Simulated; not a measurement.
# Charge state +1 of B_Be in LiBeBO3 (P-1), part 2 of 3

How does the lattice of LiBeBO3 (P-1) respond to B_Be at charge +1, and which states lie at the filling edge? The model is a cell of 96 host atoms with 1 Be taken out and 1 B put in.

Plane-wave PAW DFT, PBEsol and r2SCAN; relaxation and single points of a defect supercell at fixed charge in a uniform background.

So far: The starting structure; Geometry, PBEsol.

### Step 3. Levels and charges at this geometry

Level of this step: plane-wave PAW DFT, PBEsol; single point of a charged defect supercell on the structure relaxed with PBEsol; PAW set soft_1.

The relaxed structure is kept and the sampling changed to a 2×2×2 shifted mesh. This run also reports how far each state near the gap is spread.

The sampling is now a 2×2×2 shifted mesh.

qp1.point/input.yaml

```yaml
crystal:
  checkpoint: "../qp1.relax.run"
  host: checkpoint
total_charge: 1
basis:
  ecutwfc: 420
  xc_grid: 2
hamiltonian:
  xc: pbesol
  pseudopotentials: { kind: paw, paw: { folder: soft_1 }, xc_functional: pbe }
kpoints:
  mp_grid: { grid: [2, 2, 2], shift: [0.5, 0.5, 0.5] }
scf:
  occupations: { method: fermi_dirac, width: 0.01 }
  max_iter: 100
output:
  forces: true
  eigenvalues: true
  charged_corrections:
    epsilon: [[2.82, -0.01, -0.08], [-0.01, 2.88, -0.01], [-0.08, -0.01, 2.61]]
    static_epsilon: [[5.74, -0.09, 0.01], [-0.09, 5.74, 0.04], [0.01, 0.04, 6.81]]
    defect_position: [0.678543, 0.363654, 0.422026]
  eigenstates: { localisation: true }
  populations: true
  band_densities: [{ bands: [v1, v1] }, { bands: [c1, c1] }]
  write_density: true
  write_potential: true
  volumetric_format: npy
  elf: true
checkpoint:
  read: "../qp1.relax.run"
  write: "../qp1.point.run"
  compress: false
  write_wavefunctions: false
  write_every: 100000
```

On the command line:

```console
$ dft run input.yaml --threads 4 --pin off --max-ram 7536MiB --backend cpu --events-out ev --progress --plain --runs-dir out
```

Numbers of over 12 decimals in the logs are rounded to 6 here.

The program printed:

```text
[...]
crystal.checkpoint: the structure is that of <dir>, a `relax` run, at its step 8: its result, under pbesol at a charge of 1 e; 96 atoms read, 0 with a starting moment; crystal.structure_sha256 for this input is
[...]
Crystal: 96 atoms, lattice volume = 811.361 Å³
Basis set: ecut = 420 eV, 15875 PW (Γ), exchange–correlation on 128×128×160 points (8 copies of the dense FFT grid, shifted against one another)
Bands: 304, of which v1, the nominal top of the filled ones, is band 208 counted from 1 (207 counted from 0)
Symmetry: 1 space group operations
[...]
k-points: 4 of 8 (time reversal used)
[...]
Stability of the state it starts from, as read at its close in the unpolarized treatment: not read negative (Ritz values of 1 − χ₀K, real part plus size of imaginary part, from 1.1 to 1.3, by its mixing steps under no symmetry)
[...]
iter 1 solved again at ethr=3.10e-8 eV; its pass at ethr=3.10e-3 eV (dr2=1.29e-4 eV) is discarded
[...]
SCF iter   5: F=-34245.993722 eV  HF=-34245.993722 eV  |F-HF|=5.72e-9  |Δ(HF+E_count)|=   4.93e-8  Δρ=2.28e-6  dr2=3.20e-8  ethr=2.40e-11  ⟨swp⟩=12.0  Hψ=7506  notcnv=0
SCF 1 converged in 5 iterations: F = -34245.993722 eV  dr2 = 3.20e-8
[...]
SCF converged after 5 iterations
Free energy (F): -34245.993722 eV
[...]
Internal energy: -34245.993722 eV  (E = F + TS)
E sigma→0 (E₀):  -34245.993722 eV
Fermi energy:    6.479808 eV
[...]
--- Forces (eV/Å), atoms counted from 1 ---
  atom   1  Li     0.00190942     0.00765572    -0.00115347
  atom   2  Li    -0.00288589    -0.00285361    -0.00020001
  [... 2 atoms left out ...]
  atom   5  B     -0.00160534     0.01198589    -0.00263660
  [... 12 atoms left out ...]
  atom  18  B      0.00254153    -0.00665822     0.00807289
  [... 32 atoms left out ...]
  atom  51  B     -0.01155199     0.00349676    -0.00001873
  [... 1 atom left out ...]
  atom  53  B     -0.00401979     0.00823588    -0.00215885
  [... 3 atoms left out ...]
  atom  57  O      0.00664600    -0.00611246    -0.00808698
  [... 1 atom left out ...]
  atom  59  O      0.01737182    -0.00307257    -0.00922288
  [... 4 atoms left out ...]
  atom  64  Be    -0.00266080     0.00667483     0.00757596
  [... 7 atoms left out ...]
  atom  72  O      0.01149327     0.00156795     0.00369896
  [... 4 atoms left out ...]
  atom  77  B     -0.01032953     0.00222997    -0.00049261
  [... 1 atom left out ...]
  atom  79  O     -0.00473902    -0.01433702     0.00377464
  [... 17 atoms left out ...]
  max |Σ_I F_I| component: 1.42e-5 eV/Å
[...]
F Makov-Payne    = n/a  (the rows are of the electrons' constant alone; dft place-levels tells what screens the charge)
[...]
--- Band table (eV) ---
[...]
[... further k-points left out ...]
--- Löwdin populations: 96 sites ---
  site symbol       q [e]
     0     Li      2.2311
     1     Li      2.2305
  [... 2 atoms left out ...]
     4      B      2.4954
  [... 12 atoms left out ...]
    17      B      2.4764
  [... 32 atoms left out ...]
    50      B      2.4454
  [... 1 atom left out ...]
    52      B      2.4784
  [... 3 atoms left out ...]
    56      O      6.4936
  [... 1 atom left out ...]
    58      O      6.5580
  [... 4 atoms left out ...]
    63     Be      0.3811
  [... 7 atoms left out ...]
    71      O      6.5959
  [... 4 atoms left out ...]
    76      B      2.4759
  [... 1 atom left out ...]
    78      O      6.4487
  [... 17 atoms left out ...]
  spilling = 0.013137 (of n_electrons = 416.000000)
--- Band densities, each state counted as filled ---
  window                                       electrons  max residual (eV)  cut levels
  bands: [v1, v1]                               2.000000             1.8e-9           0
  bands: [c1, c1]                               2.000000             1.2e-4           0
```

It took 91 s on 4 threads of Arm Neoverse V1, shared host; peak memory 4.4 GiB; 5.8 min of CPU time.

Under PBEsol at a 2×2×2 shifted mesh the largest force component on this structure is 0.03 eV/Å.

States next to the filling edge at the first k-point, on the run's own zero (eigenstates.tsv). The participation number counts the atoms that a state is spread over, of 96; bands count from 0.

| spin | band | energy (eV) | occupation | participation | largest share on | share |
| --- | --- | --- | --- | --- | --- | --- |
| both | 202 | 3.159 | 2.00 | 21.4 | O19 | 0.12 |
| both | 203 | 3.172 | 2.00 | 40.9 | O43 | 0.05 |
| both | 204 | 3.237 | 2.00 | 34.3 | O91 | 0.05 |
| both | 205 | 3.278 | 2.00 | 27.2 | O45 | 0.07 |
| both | 206 | 3.345 | 2.00 | 29.1 | O71 | 0.06 |
| both | 207 | 3.389 | 2.00 | 27.1 | O45 | 0.06 |
| both | 208 | 9.559 | 0.00 | 28.1 | B18 | 0.12 |
| both | 209 | 9.686 | 0.00 | 32.5 | B53 | 0.12 |
| both | 210 | 9.843 | 0.00 | 27.5 | B53 | 0.13 |
| both | 211 | 10.045 | 0.00 | 17.2 | B5 | 0.18 |
| both | 212 | 10.076 | 0.00 | 21.2 | B77 | 0.16 |

Under PBEsol at the first k-point of a 2×2×2 shifted mesh, the highest filled state is spread over 27 of 96 atoms, and the lowest empty one, 6.17 eV above it, is spread over 28 of 96 atoms.

Valence electrons by atom (Löwdin), nearest atoms first, with the excess over far atoms of the same element, which can also hold differences between inequivalent host sites (the log counts sites from 0):

```
atom  distance from the centre (Å)  electrons  excess
 B51                          0.06      2.445  -0.059
 O79                          1.41      6.449  -0.386
 O57                          1.48      6.494  -0.341
 O59                          1.51      6.558  -0.276
 O72                          1.59      6.596  -0.238
Be64                          2.36      0.381  -0.019
 B18                          2.59      2.476  -0.028
 B77                          2.61      2.476  -0.028
```

Smooth density of the highest filled band in the bc plane at fractional x = 0.679, through the centre, with atoms of Li and B and O and Be within 0.45 Å of it.

Values in units of 1e-2 Å⁻³, 13 rows by 16 columns, each cell a mean:
```
0.4 0.0 0.0 0.0 0.0 0.1 0.2 1.0 0.9 0.1 0.0 0.0 0.1 0.1 0.1 0.4
2.7 5.0 0.5 0.1 0.4 0.2 0.2 1.3 5.3 9.5 1.0 0.2 0.7 0.4 0.2 0.8
0.1 1.1 0.4 0.1 0.4 0.4 0.1 0.0 0.3 1.9 0.8 0.1 0.7 0.9 0.2 0.0
0.0 0.0 0.0 0.0 0.0 0.1 0.0 0.0 0.0 0.0 0.0 0.0 0.1 0.1 0.1 0.0
0.0 0.0 0.0 0.0 0.0 0.0 0.0 0.0 0.0 0.0 0.0 0.0 0.0 0.0 0.0 0.0
0.0 0.0 0.0 0.0 0.0 0.0 0.0 0.0 0.0 0.0 0.0 0.1 0.1 0.0 0.0 0.0
0.0 0.0 0.0 0.0 0.0 0.0 0.0 0.0 0.0 0.0 0.0 0.0 0.0 0.0 0.0 0.0
0.1 0.1 0.0 0.0 0.0 0.0 0.0 0.0 0.1 0.0 0.0 0.0 0.0 0.0 0.0 0.0
0.1 0.2 0.0 0.0 0.0 0.0 0.0 0.0 0.1 0.0 0.0 0.0 0.0 0.0 0.0 0.0
0.0 0.0 0.0 0.0 0.0 0.0 0.0 0.0 0.0 0.0 0.0 0.0 0.0 0.0 0.0 0.0
0.1 0.0 0.1 0.1 0.0 0.0 0.1 0.2 0.1 0.0 0.1 0.1 0.0 0.0 0.1 0.2
0.1 0.0 0.5 2.6 1.1 0.5 0.1 0.1 0.1 0.0 0.3 1.4 0.9 0.2 0.0 0.1
0.0 0.0 0.1 0.9 0.6 0.7 0.2 0.0 0.0 0.0 0.1 0.5 0.5 0.3 0.1 0.0
```
Columns run along b (9.3 Å), rows up along c (11.7 Å). Atoms in or near the plane, at fractional coordinates: Li at (0.44, 0.16), B at (0.36, 0.43), O at (0.05, 0.38), O at (0.29, 0.08), Li at (0.44, 0.67), Be at (0.36, 0.92), O at (0.05, 0.88), O at (0.30, 0.57), Li at (0.93, 0.17), Be at (0.86, 0.42), O at (0.53, 0.39), O at (0.79, 0.08), Li at (0.93, 0.67), Be at (0.86, 0.92) and more.

Smooth density of the lowest empty band in the bc plane at fractional x = 0.679, through the centre, with atoms of Li and B and O and Be within 0.45 Å of it.

Ten steps, logarithmic in the rise over the least value, from '0' (0.000 Å⁻³) to '9' (0.066 Å⁻³), each cell a mean:
```
43211123321100001112344445
76300123321111100001222345
78510012331012320000011112
79840000121001220000000013
35522310000000000000000001
01234542000000000000000000
12455554200000000110000000
12455443210000000000000000
01233233200110000011000000
11110378741111110012210011
11110147741001121100221111
11111246765321122100011222
31111258998753123211112334
65211136787667512211332334
67400001367558721101344212
68620001356668732200122223
34311111244444313431121011
00012221123321023442011100
00112221111111123332100100
00111111100100012211000000
00000011000000011013210000
00000023100001111024530000
11100011100011111101320122
22111122210011111112443333
```
Columns run along b (9.3 Å), rows up along c (11.7 Å). Atoms in or near the plane, at fractional coordinates: Li at (0.44, 0.16), B at (0.36, 0.43), O at (0.05, 0.38), O at (0.29, 0.08), Li at (0.44, 0.67), Be at (0.36, 0.92), O at (0.05, 0.88), O at (0.30, 0.57), Li at (0.93, 0.17), Be at (0.86, 0.42), O at (0.53, 0.39), O at (0.79, 0.08), Li at (0.93, 0.67), Be at (0.86, 0.92) and more.

ELF in the bc plane at fractional x = 0.679, through the centre, with atoms of Li and B and O and Be within 0.45 Å of it. It is the smooth field of the valence electrons, not physical close to the nuclei.

Values, 13 rows by 16 columns, each cell a mean:
```
0.64 0.46 0.10 0.06 0.15 0.13 0.14 0.58 0.66 0.48 0.11 0.06 0.15 0.14 0.12 0.55
0.67 0.70 0.43 0.15 0.47 0.37 0.15 0.72 0.67 0.70 0.43 0.15 0.47 0.37 0.13 0.75
0.54 0.68 0.45 0.10 0.43 0.59 0.23 0.16 0.50 0.65 0.41 0.10 0.43 0.59 0.23 0.17
0.05 0.06 0.05 0.03 0.05 0.07 0.09 0.03 0.04 0.05 0.05 0.05 0.06 0.07 0.09 0.03
0.15 0.06 0.17 0.53 0.52 0.24 0.19 0.11 0.12 0.06 0.27 0.64 0.60 0.27 0.23 0.09
0.07 0.04 0.22 0.77 0.79 0.76 0.27 0.03 0.06 0.04 0.25 0.77 0.78 0.77 0.28 0.02
0.29 0.14 0.04 0.20 0.50 0.58 0.28 0.27 0.33 0.13 0.03 0.20 0.45 0.50 0.20 0.21
0.70 0.69 0.26 0.11 0.33 0.22 0.32 0.79 0.66 0.66 0.16 0.19 0.30 0.11 0.13 0.79
0.72 0.74 0.52 0.14 0.51 0.59 0.27 0.47 0.72 0.75 0.29 0.28 0.70 0.63 0.17 0.47
0.16 0.30 0.21 0.04 0.13 0.24 0.09 0.03 0.15 0.23 0.09 0.06 0.27 0.33 0.10 0.03
0.10 0.03 0.12 0.29 0.24 0.05 0.19 0.09 0.09 0.04 0.12 0.29 0.22 0.05 0.24 0.08
0.11 0.06 0.35 0.81 0.79 0.58 0.16 0.08 0.09 0.06 0.34 0.81 0.78 0.59 0.14 0.05
0.04 0.02 0.12 0.54 0.74 0.74 0.29 0.05 0.05 0.03 0.12 0.54 0.74 0.75 0.31 0.04
```
Columns run along b (9.3 Å), rows up along c (11.7 Å). Atoms in or near the plane, at fractional coordinates: Li at (0.44, 0.16), B at (0.36, 0.43), O at (0.05, 0.38), O at (0.29, 0.08), Li at (0.44, 0.67), Be at (0.36, 0.92), O at (0.05, 0.88), O at (0.30, 0.57), Li at (0.93, 0.17), Be at (0.86, 0.42), O at (0.53, 0.39), O at (0.79, 0.08), Li at (0.93, 0.67), Be at (0.86, 0.92) and more.

### Step 4. Single point on the relaxed structure, r2SCAN

r2SCAN on the same structure is run to see how far the result rests on the functional, though not on the errors that semilocal functionals share; the sampling changes too, to one point at (¼, ¼, ¼), so differences hold both changes. This run also reports how far each state near the gap is spread.

The sampling is now one point at (¼, ¼, ¼).

qp1.r2scan/input.yaml, as its differences from qp1.point/input.yaml of step 3:

```diff
@@ -5,9 +5,9 @@
 basis:
-  ecutwfc: 420
+  ecutwfc: 500
   xc_grid: 2
 hamiltonian:
-  xc: pbesol
-  pseudopotentials: { kind: paw, paw: { folder: soft_1 }, xc_functional: pbe }
+  xc: r2scan
+  pseudopotentials: { kind: paw, paw: { folder: soft_1 } }
 kpoints:
-  mp_grid: { grid: [2, 2, 2], shift: [0.5, 0.5, 0.5] }
+  mp_grid: { grid: [1, 1, 1], shift: [0.25, 0.25, 0.25] }
 scf:
@@ -30,4 +30,3 @@
 checkpoint:
-  read: "../qp1.relax.run"
-  write: "../qp1.point.run"
+  write: "../qp1.r2scan.run"
   compress: false
```

The program printed:

```text
[...]
Crystal: 96 atoms, lattice volume = 811.361 Å³
Basis set: ecut = 500 eV, 20579 PW (Γ), exchange–correlation on 144×144×180 points (8 copies of the dense FFT grid, shifted against one another)
Bands: 304, of which v1, the nominal top of the filled ones, is band 208 counted from 1 (207 counted from 0)
Symmetry: 1 space group operations
[...]
k-points: 1
[...]
SCF iter   1: F=—  HF=-34791.539860 eV  |F-HF|=—  |Δ(HF+E_count)|=         —  Δρ=1.22e-1  dr2=1.14e2  dr2_τ=1.46e1  ethr=3.10e-3  ⟨swp⟩=7.0  Hψ=1490  notcnv=0  defer=9
[...]
SCF iter  10: F=-34773.740356 eV  HF=-34773.740356 eV  |F-HF|=3.90e-9  |Δ(HF+E_count)|=   1.78e-7  Δρ=1.95e-6  dr2=2.34e-8  dr2_τ=2.44e-9  ethr=2.40e-11  ⟨swp⟩=21.0  Hψ=2813  notcnv=0
SCF 1 converged in 10 iterations: F = -34773.740356 eV  dr2 = 2.34e-8
[...]
SCF converged after 10 iterations
Free energy (F): -34773.740356 eV
[...]
[... 17 atoms left out ...]
  max |Σ_I F_I| component: 6.77e-4 eV/Å
[...]
--- Band table (eV) ---
[...]
--- Löwdin populations: 96 sites ---
  site symbol       q [e]
     0     Li      2.2166
     1     Li      2.2164
[...]
4      B      2.4174
[...]
17      B      2.4001
[...]
50      B      2.3638
  [... 1 atom left out ...]
    52      B      2.4010
[...]
56      O      6.5427
  [... 1 atom left out ...]
    58      O      6.6075
  [... 4 atoms left out ...]
    63     Be      0.3647
  [... 7 atoms left out ...]
    71      O      6.6435
  [... 4 atoms left out ...]
    76      B      2.3986
  [... 1 atom left out ...]
    78      O      6.4994
  [... 17 atoms left out ...]
  spilling = 0.012354 (of n_electrons = 416.000000)
--- Band densities, each state counted as filled ---
  window                                       electrons  max residual (eV)  cut levels
  bands: [v1, v1]                               2.000000            9.8e-10           0
  bands: [c1, c1]                               2.000000             3.5e-4           0
[key lines of the parts left out:]
Fermi energy:    6.548752 eV
```

It took 44 s on 4 threads; peak memory 2.1 GiB.

Under r2SCAN at one point at (¼, ¼, ¼) the largest force component on this structure is 0.23 eV/Å, so it isn't at rest in these settings.

Under r2SCAN at one point at (¼, ¼, ¼), the highest filled state is spread over 27 of 96 atoms, and the lowest empty one, 7.01 eV above it, is spread over 37 of 96 atoms.

Smooth density of the highest filled band in the bc plane at fractional x = 0.679, through the centre, with atoms of Li and B and O and Be within 0.45 Å of it.

Ten steps, logarithmic in the rise over the least value, from '0' (0.00 Å⁻³) to '9' (0.14 Å⁻³), each cell a mean:
```
10000000100232000000000012
52000000002466310000000135
78741022112468985112321135
38962034321123897313543112
03542023321000355302443100
00111001211000012100222100
00000000000000000000000000
00000000000000000000000000
00000000000000000000000000
00000000000000000000000000
00000000000000000000000000
00000000000000000000000000
00000000000000000000000000
00000000000000000000000000
01100000000000000000000000
00000000000000000000000000
00000000000000000000000000
00000000000000000000000000
00000000000110000000000011
10001000001221000000000121
10012431100211000122100011
00013663320000000245321000
00002453331000000134321000
00000110220000000011011000
```
Columns run along b (9.3 Å), rows up along c (11.7 Å). Atoms in or near the plane, at fractional coordinates: Li at (0.44, 0.16), B at (0.36, 0.43), O at (0.05, 0.38), O at (0.29, 0.08), Li at (0.44, 0.67), Be at (0.36, 0.92), O at (0.05, 0.88), O at (0.30, 0.57), Li at (0.93, 0.17), Be at (0.86, 0.42), O at (0.53, 0.39), O at (0.79, 0.08), Li at (0.93, 0.67), Be at (0.86, 0.92) and more.

(Part 2 of 3 ends here.)

[Logs are printed without paths, hosts, clocks, repeated set-up lines and the standing remarks that a program may print on its own settings, such as how far it seeks lower states.]

[Hosts, paths, dates, database ids (printed as entryN), source tags and the programs' standing remarks are cut or masked in the printed files.]

[A defect's name tells the site on which it was built; relaxed atoms can leave that site.]

[For some hosts the program warned that the k-mesh of the response run may be too coarse for force constants and the static dielectric constant; such warnings are not shown here.]
